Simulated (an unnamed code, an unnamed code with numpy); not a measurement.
# SiO2: band edges, effective masses and transport, part 4 of 4

Aim: where do the bands of SiO2 have their extrema, how heavy are electrons and holes, and what Seebeck coefficient follows?

unnamed code; DFT PBEsol, scalar-relativistic, plane waves, PAW; PAW set soft_1.

So far, gap on the ground-state mesh (eV): step 2 (a first look on a coarse mesh) 5.78; step 3 (relaxing cell and atoms, k-mesh 4×6×6, smearing width 0.02 eV) 5.70; step 6 (k-mesh 4×6×6, smearing width 0.01 eV, other band count) 5.70.

**7. Transport from the interpolated bands**

Boltzmann transport with one relaxation time: doping only moves the chemical potential, and τ drops out of the Seebeck and Hall coefficients.

This step: DFT PBEsol, scalar-relativistic, plane waves, PAW; PAW set soft_1 (unnamed code with numpy post-processing).

This step gave:

* hole density-of-states mass at 300 K: 5.35 m_e, all valleys
* electron density-of-states mass at 300 K: 0.513 m_e, all valleys; rough where light
* gap used: 5.700 eV

Rigid bands, constant relaxation time; rows that the mesh does not resolve are left out. Transport, by row, the first 40 of 48 rows:

```csv
T (K),"doping (cm^-3, + holes)",mu - E_VBM (eV),S x (uV/K),S y (uV/K),S z (uV/K),sigma/tau x (1/(Ω m s)),sigma/tau y (1/(Ω m s)),sigma/tau z (1/(Ω m s)),kappa_e/tau x (W/(m K s)),kappa_e/tau y (W/(m K s)),kappa_e/tau z (W/(m K s)),S² sigma/tau x (W/(m K² s)),S² sigma/tau y (W/(m K² s)),S² sigma/tau z (W/(m K² s)),"R_H, B along z (cm³/C)",Lorenz number (1e-8 V²/K²),conductivity mass (m_e),minority/majority carriers,mean S with tau ~ 1/DOS (uV/K)
300,-1.00e21,6.301,-20.1,-17.1,-16.7,5.27e19,4.26e19,4.24e19,3.85e14,3.11e14,3.09e14,2.13e10,1.25e10,1.18e10,-0.00629,2.43,0.614,4.40e-107,-10.7
300,-3.00e20,5.976,-48.3,-38.8,-39,1.29e19,1.41e19,1.40e19,9.48e13,9.98e13,9.87e13,3.02e10,2.13e10,2.13e10,-0.0208,2.38,0.618,4.20e-101,-28.2
300,-1.00e20,5.837,-73.6,-79.4,-78.7,4.24e18,4.90e18,4.87e18,3.03e13,3.28e13,3.27e13,2.29e10,3.09e10,3.02e10,-0.0625,2.28,0.604,2.70e-98,-48.8
300,-3.00e19,5.756,-129,-146.3,-144.3,1.48e18,1.48e18,1.49e18,9.10e12,9.35e12,9.41e12,2.47e10,3.17e10,3.11e10,-0.209,2.08,0.569,2.10e-96,-95.7
300,-1.00e19,5.711,-206.1,-225.4,-222.7,5.36e17,4.94e17,5.04e17,2.98e12,2.99e12,3.03e12,2.28e10,2.51e10,2.50e10,-0.625,1.96,0.551,3.60e-95,-167.6
300,-3.00e18,5.673,-303.3,-322.8,-319.7,1.66e17,1.48e17,1.52e17,8.83e11,8.80e11,8.94e11,1.53e10,1.55e10,1.55e10,-2.08,1.9,0.543,5.10e-94,-262
300,-1.00e18,5.643,-396.1,-415.5,-412.3,5.60e16,4.95e16,5.08e16,2.93e11,2.91e11,2.96e11,8.78e9,8.54e9,8.64e9,-6.24,1.88,0.541,4.90e-93,-353.8
300,-1.00e17,5.583,-593.6,-613.1,-609.8,5.62e15,4.95e15,5.09e15,2.92e10,2.90e10,2.96e10,1.98e9,1.86e9,1.89e9,-62.4,1.87,0.54,5.10e-91,-551
300,1.00e17,0.2078,925.2,897.6,932.4,9.25e14,3.39e14,4.76e14,5.54e9,1.89e9,2.73e9,7.92e8,2.73e8,4.14e8,52.9,1.95,4.86,5.10e-91,845.7
300,1.00e18,0.1483,726.8,699.2,734,9.25e15,3.39e15,4.76e15,5.54e10,1.89e10,2.73e10,4.88e9,1.66e9,2.56e9,5.29,1.95,4.86,5.10e-93,647.3
300,3.00e18,0.1198,632.2,604.6,639.4,2.77e16,1.02e16,1.43e16,1.66e11,5.67e10,8.18e10,1.11e10,3.72e9,5.84e9,1.76,1.95,4.86,5.60e-94,552.8
300,1.00e19,0.0885,528.8,501.2,535.9,9.24e16,3.38e16,4.76e16,5.54e11,1.89e11,2.73e11,2.58e10,8.50e9,1.37e10,0.528,1.95,4.86,5.00e-95,449.4
300,3.00e19,0.0596,434.9,407.4,441.8,2.77e17,1.01e17,1.43e17,1.66e12,5.67e11,8.17e11,5.24e10,1.68e10,2.79e10,0.175,1.95,4.87,5.50e-96,355.8
300,1.00e20,0.0268,333.9,306.6,340.1,9.20e17,3.30e17,4.77e17,5.51e12,1.89e12,2.72e12,1.03e11,3.11e10,5.52e10,0.0517,1.95,4.89,4.60e-97,255.8
300,3.00e20,-0.0062,246.1,220.4,250.5,2.74e18,9.42e17,1.44e18,1.63e13,5.62e12,8.08e12,1.66e11,4.57e10,9.03e10,0.0165,1.96,4.96,4.30e-98,171
300,1.00e21,-0.0512,159.7,143.3,159.6,8.88e18,2.73e18,4.77e18,5.22e13,1.78e13,2.61e13,2.26e11,5.61e10,1.22e11,0.00408,1.96,5.16,2.30e-99,95.3
600,-1.00e21,6.298,-36.6,-34,-33.9,5.24e19,4.25e19,4.23e19,7.12e14,6.09e14,6.05e14,7.00e10,4.92e10,4.87e10,-0.00626,2.34,0.616,1.40e-53,-20.3
600,-3.00e20,5.969,-90.3,-75.4,-75.6,1.34e19,1.40e19,1.38e19,1.88e14,1.84e14,1.83e14,1.09e11,7.95e10,7.91e10,-0.0208,2.24,0.615,2.70e-50,-56.2
600,-1.00e20,5.82,-141.3,-138.8,-138.2,4.32e18,4.83e18,4.80e18,6.02e13,5.87e13,5.86e13,8.62e10,9.31e10,9.16e10,-0.0624,2.12,0.606,1.40e-48,-99.1
600,-3.00e19,5.72,-218.5,-226.6,-225.2,1.37e18,1.46e18,1.46e18,1.77e13,1.70e13,1.71e13,6.55e10,7.52e10,7.42e10,-0.208,2.01,0.59,3.30e-47,-172.3
600,-1.00e19,5.652,-304.2,-315.7,-313.9,4.72e17,4.89e17,4.91e17,5.85e12,5.61e12,5.63e12,4.36e10,4.88e10,4.84e10,-0.625,1.96,0.582,3.70e-46,-256.5
600,-3.00e18,5.586,-404.7,-417.4,-415.4,1.43e17,1.47e17,1.48e17,1.75e12,1.67e12,1.68e12,2.35e10,2.56e10,2.55e10,-2.08,1.94,0.579,4.40e-45,-356.3
600,-1.00e18,5.528,-498.4,-511.4,-509.4,4.80e16,4.90e16,4.92e16,5.81e11,5.57e11,5.60e11,1.19e10,1.28e10,1.28e10,-6.25,1.94,0.578,4.10e-44,-449.8
600,-1.00e17,5.408,-696.4,-709.6,-707.5,4.80e15,4.90e15,4.93e15,5.81e10,5.56e10,5.60e10,2.33e9,2.47e9,2.47e9,-62.5,1.93,0.578,4.10e-42,-647.7
600,1.00e17,0.481,1013,1008,1015,8.01e14,2.54e14,4.22e14,6.27e9,2.54e9,3.59e9,8.22e8,2.58e8,4.34e8,25.2,1.4,5.73,4.10e-42,958.1
600,1.00e18,0.362,814.6,809.9,816.6,8.01e15,2.54e15,4.22e15,6.27e10,2.54e10,3.59e10,5.31e9,1.67e9,2.81e9,2.52,1.4,5.73,4.10e-44,759.7
600,3.00e18,0.3051,719.9,715.3,722,2.40e16,7.62e15,1.26e16,1.88e11,7.61e10,1.08e11,1.24e10,3.90e9,6.59e9,0.838,1.4,5.73,4.60e-45,665.1
600,1.00e19,0.2428,616.2,611.6,618.2,8.00e16,2.54e16,4.21e16,6.27e11,2.54e11,3.59e11,3.04e10,9.49e9,1.61e10,0.251,1.4,5.73,4.10e-46,561.4
600,3.00e19,0.1857,521.7,517.2,523.7,2.40e17,7.60e16,1.26e17,1.88e12,7.60e11,1.08e12,6.53e10,2.03e10,3.46e10,0.0828,1.4,5.73,4.50e-47,467.2
600,1.00e20,0.1226,418.3,414.4,420.3,7.98e17,2.52e17,4.20e17,6.23e12,2.52e12,3.59e12,1.40e11,4.32e10,7.42e10,0.0241,1.4,5.75,4.00e-48,364.8
600,3.00e20,0.0632,324.8,322.3,326.5,2.37e18,7.43e17,1.25e18,1.85e13,7.47e12,1.07e13,2.50e11,7.72e10,1.33e11,0.00727,1.4,5.81,4.20e-49,274
600,1.00e21,-0.0078,224.1,226.3,225.7,7.70e18,2.36e18,4.06e18,5.93e13,2.40e13,3.54e13,3.87e11,1.21e11,2.07e11,0.00141,1.4,5.98,3.20e-50,182.5
900,-1.00e21,6.291,-52.7,-51.2,-51.1,5.13e19,4.23e19,4.21e19,9.89e14,8.87e14,8.80e14,1.42e11,1.11e11,1.10e11,-0.00626,2.26,0.623,1.30e-35,-29.5
900,-3.00e20,5.956,-123.6,-106.7,-106.9,1.38e19,1.38e19,1.37e19,2.72e14,2.57e14,2.56e14,2.12e11,1.57e11,1.56e11,-0.0208,2.11,0.613,3.20e-33,-81.5
900,-1.00e20,5.791,-191.9,-181.4,-181,4.44e18,4.75e18,4.71e18,8.88e13,8.21e13,8.19e13,1.63e11,1.56e11,1.54e11,-0.0624,2.02,0.608,8.10e-32,-140.7
900,-3.00e19,5.667,-280.4,-276.3,-275.5,1.35e18,1.44e18,1.43e18,2.65e13,2.41e13,2.41e13,1.06e11,1.10e11,1.09e11,-0.208,1.96,0.6,1.30e-30,-225.8
900,-1.00e19,5.573,-369.9,-368.2,-367.1,4.55e17,4.81e17,4.80e17,8.83e12,7.97e12,7.98e12,6.23e10,6.52e10,6.47e10,-0.625,1.94,0.597,1.40e-29,-314.2
900,-3.00e18,5.476,-471.8,-470.9,-469.8,1.37e17,1.44e17,1.44e17,2.65e12,2.38e12,2.39e12,3.05e10,3.20e10,3.18e10,-2.08,1.94,0.595,1.60e-28,-415.7
900,-1.00e18,5.39,-565.9,-565.3,-564.1,4.58e16,4.82e16,4.81e16,8.82e11,7.94e11,7.96e11,1.47e10,1.54e10,1.53e10,-6.25,1.93,0.595,1.40e-27,-509.7
900,-1.00e17,5.211,-764.1,-763.6,-762.4,4.58e15,4.82e15,4.81e15,8.82e10,7.93e10,7.95e10,2.67e9,2.81e9,2.80e9,-62.5,1.93,0.595,1.40e-25,-707.9
```

Mean of the diagonal. Seebeck coefficient against p-type doping:

```csv
p-type doping (cm^-3),300 K (μV/K),600 K (μV/K),900 K (μV/K)
1.0e17,918,1012,1053
1.0e18,720,814,854
3.0e18,625,719,760
1.0e19,522,615,656
3.0e19,428,521,561
1.0e20,327,418,458
3.0e20,239,324,363
1.0e21,154,225,261
```

The density of states has structure finer than the step of the table below, so its rows give means over 0.2 eV, whole bins alone (the curve runs from -1.5 to 7.18 eV). Peaks (eV: height): -0.78: 16.8, -0.54: 16.1, -0.38: 15.1, -0.14: 12.3.

The density of states by energy, zero at the valence-band maximum; means over each step:

energy (eV), density of states (states/eV/cell) and a bar:
```
     -1.4        8.5 ###################
     -1.2        2.9 ######
     -1.0        7.6 #################
     -0.8       13.5 ##############################
     -0.6       11.4 #########################
     -0.4       12.9 #############################
     -0.2        9.9 ######################
      0.0        2.0 ####
      0.2        0.0 
      0.4        0.0 
      0.6        0.0 
      0.8        0.0 
      1.0        0.0 
      1.2        0.0 
      1.4        0.0 
      1.6        0.0 
      1.8        0.0 
      2.0        0.0 
      2.2        0.0 
      2.4        0.0 
      2.6        0.0 
      2.8        0.0 
      3.0        0.0 
      3.2        0.0 
      3.4        0.0 
      3.6        0.0 
      3.8        0.0 
      4.0        0.0 
      4.2        0.0 
      4.4        0.0 
      4.6        0.0 
      4.8        0.0 
      5.0        0.0 
      5.2        0.0 
      5.4        0.0 
      5.6        0.0 
      5.8        0.2 
      6.0        0.3 #
      6.2        0.4 #
      6.4        0.5 #
      6.6        0.7 ##
      6.8        0.8 ##
      7.0        1.0 ##
```

Settings: bands on 6×10×10 points, 790 star functions (5 a point), sums on 33×63×63; no shift of the gap.

The thermal density-of-states mass of electrons, 0.51 mₑ, agrees with 0.55 mₑ from the curvature and the valley count.

**8. Outcome**

```
gap                                                      : 5.700 eV, direct
valence-band maximum                                     : Γ
conduction-band minimum                                  : Γ
electron masses (mₑ)                                     : 0.548, 0.551, 0.556
hole masses (mₑ)                                         : 2.76, 5.4, 6.9
Seebeck coefficient at 300 K, n-type 1e19 cm⁻³ (x, y, z) : -206, -225, -223 µV/K
Seebeck coefficient at 300 K, p-type 1e19 cm⁻³ (x, y, z) : 529, 501, 536 µV/K
```

SiO2 has a direct gap of 5.70 eV at this level, from Γ to Γ, with conductivity masses of 0.55 mₑ (from the curvature) for electrons and 4.3 mₑ for holes. The conduction valley is nearly isotropic. At 1e20 cm⁻³ and 300 K the power factor over τ is larger for holes, by a factor of 2.3; equal relaxation times are assumed, which favours heavy bands. Between 1e17 and 1e18 cm⁻³ the Seebeck coefficient of holes falls by 198 µV/K, the (k/e) ln 10 = 198 µV/K a decade of a non-degenerate gas. Holes this heavy tend to trap themselves as small polarons, for which band transport fails. Semilocal functionals usually give gaps that are too small, and light masses that are too light along with them. The PAW files were made for PBE, whichever functional acts on the valence electrons.

Measured cost of this study's runs, whether or not they are used above (unnamed code, PBEsol, SiO2, 12 atoms, cutoff 600 eV), all on 8 threads of Arm Neoverse V2, shared host:

| run | k-mesh | dense mesh | runs | wall time |
| --- | --- | --- | --- | --- |
| SCF | 2×4×4 | – | 1 | 2.2 s |
| cell relaxation | 4×6×6 | – | 2 | 28 to 46 s each |
| SCF, dense-mesh levels and bands, from a saved state | 4×6×6 | 6×10×10 | 1 | 43 s |
| SCF and states at listed k-points, from a saved state | 4×6×6 | – | 1 | 31 s |

Each time is that of one step. Some steps read the files of earlier runs, which need not all be listed here.

[Launcher and loader lines and one remark on files are left out of these logs.]

[Logs are printed without paths, hosts, clocks, repeated set-up lines and the standing remarks that a program may print on its own settings, such as how far it seeks lower states.]

[Hosts, paths, dates, database ids (printed as entryN), source tags and the programs' standing remarks are cut or masked in the printed files.]
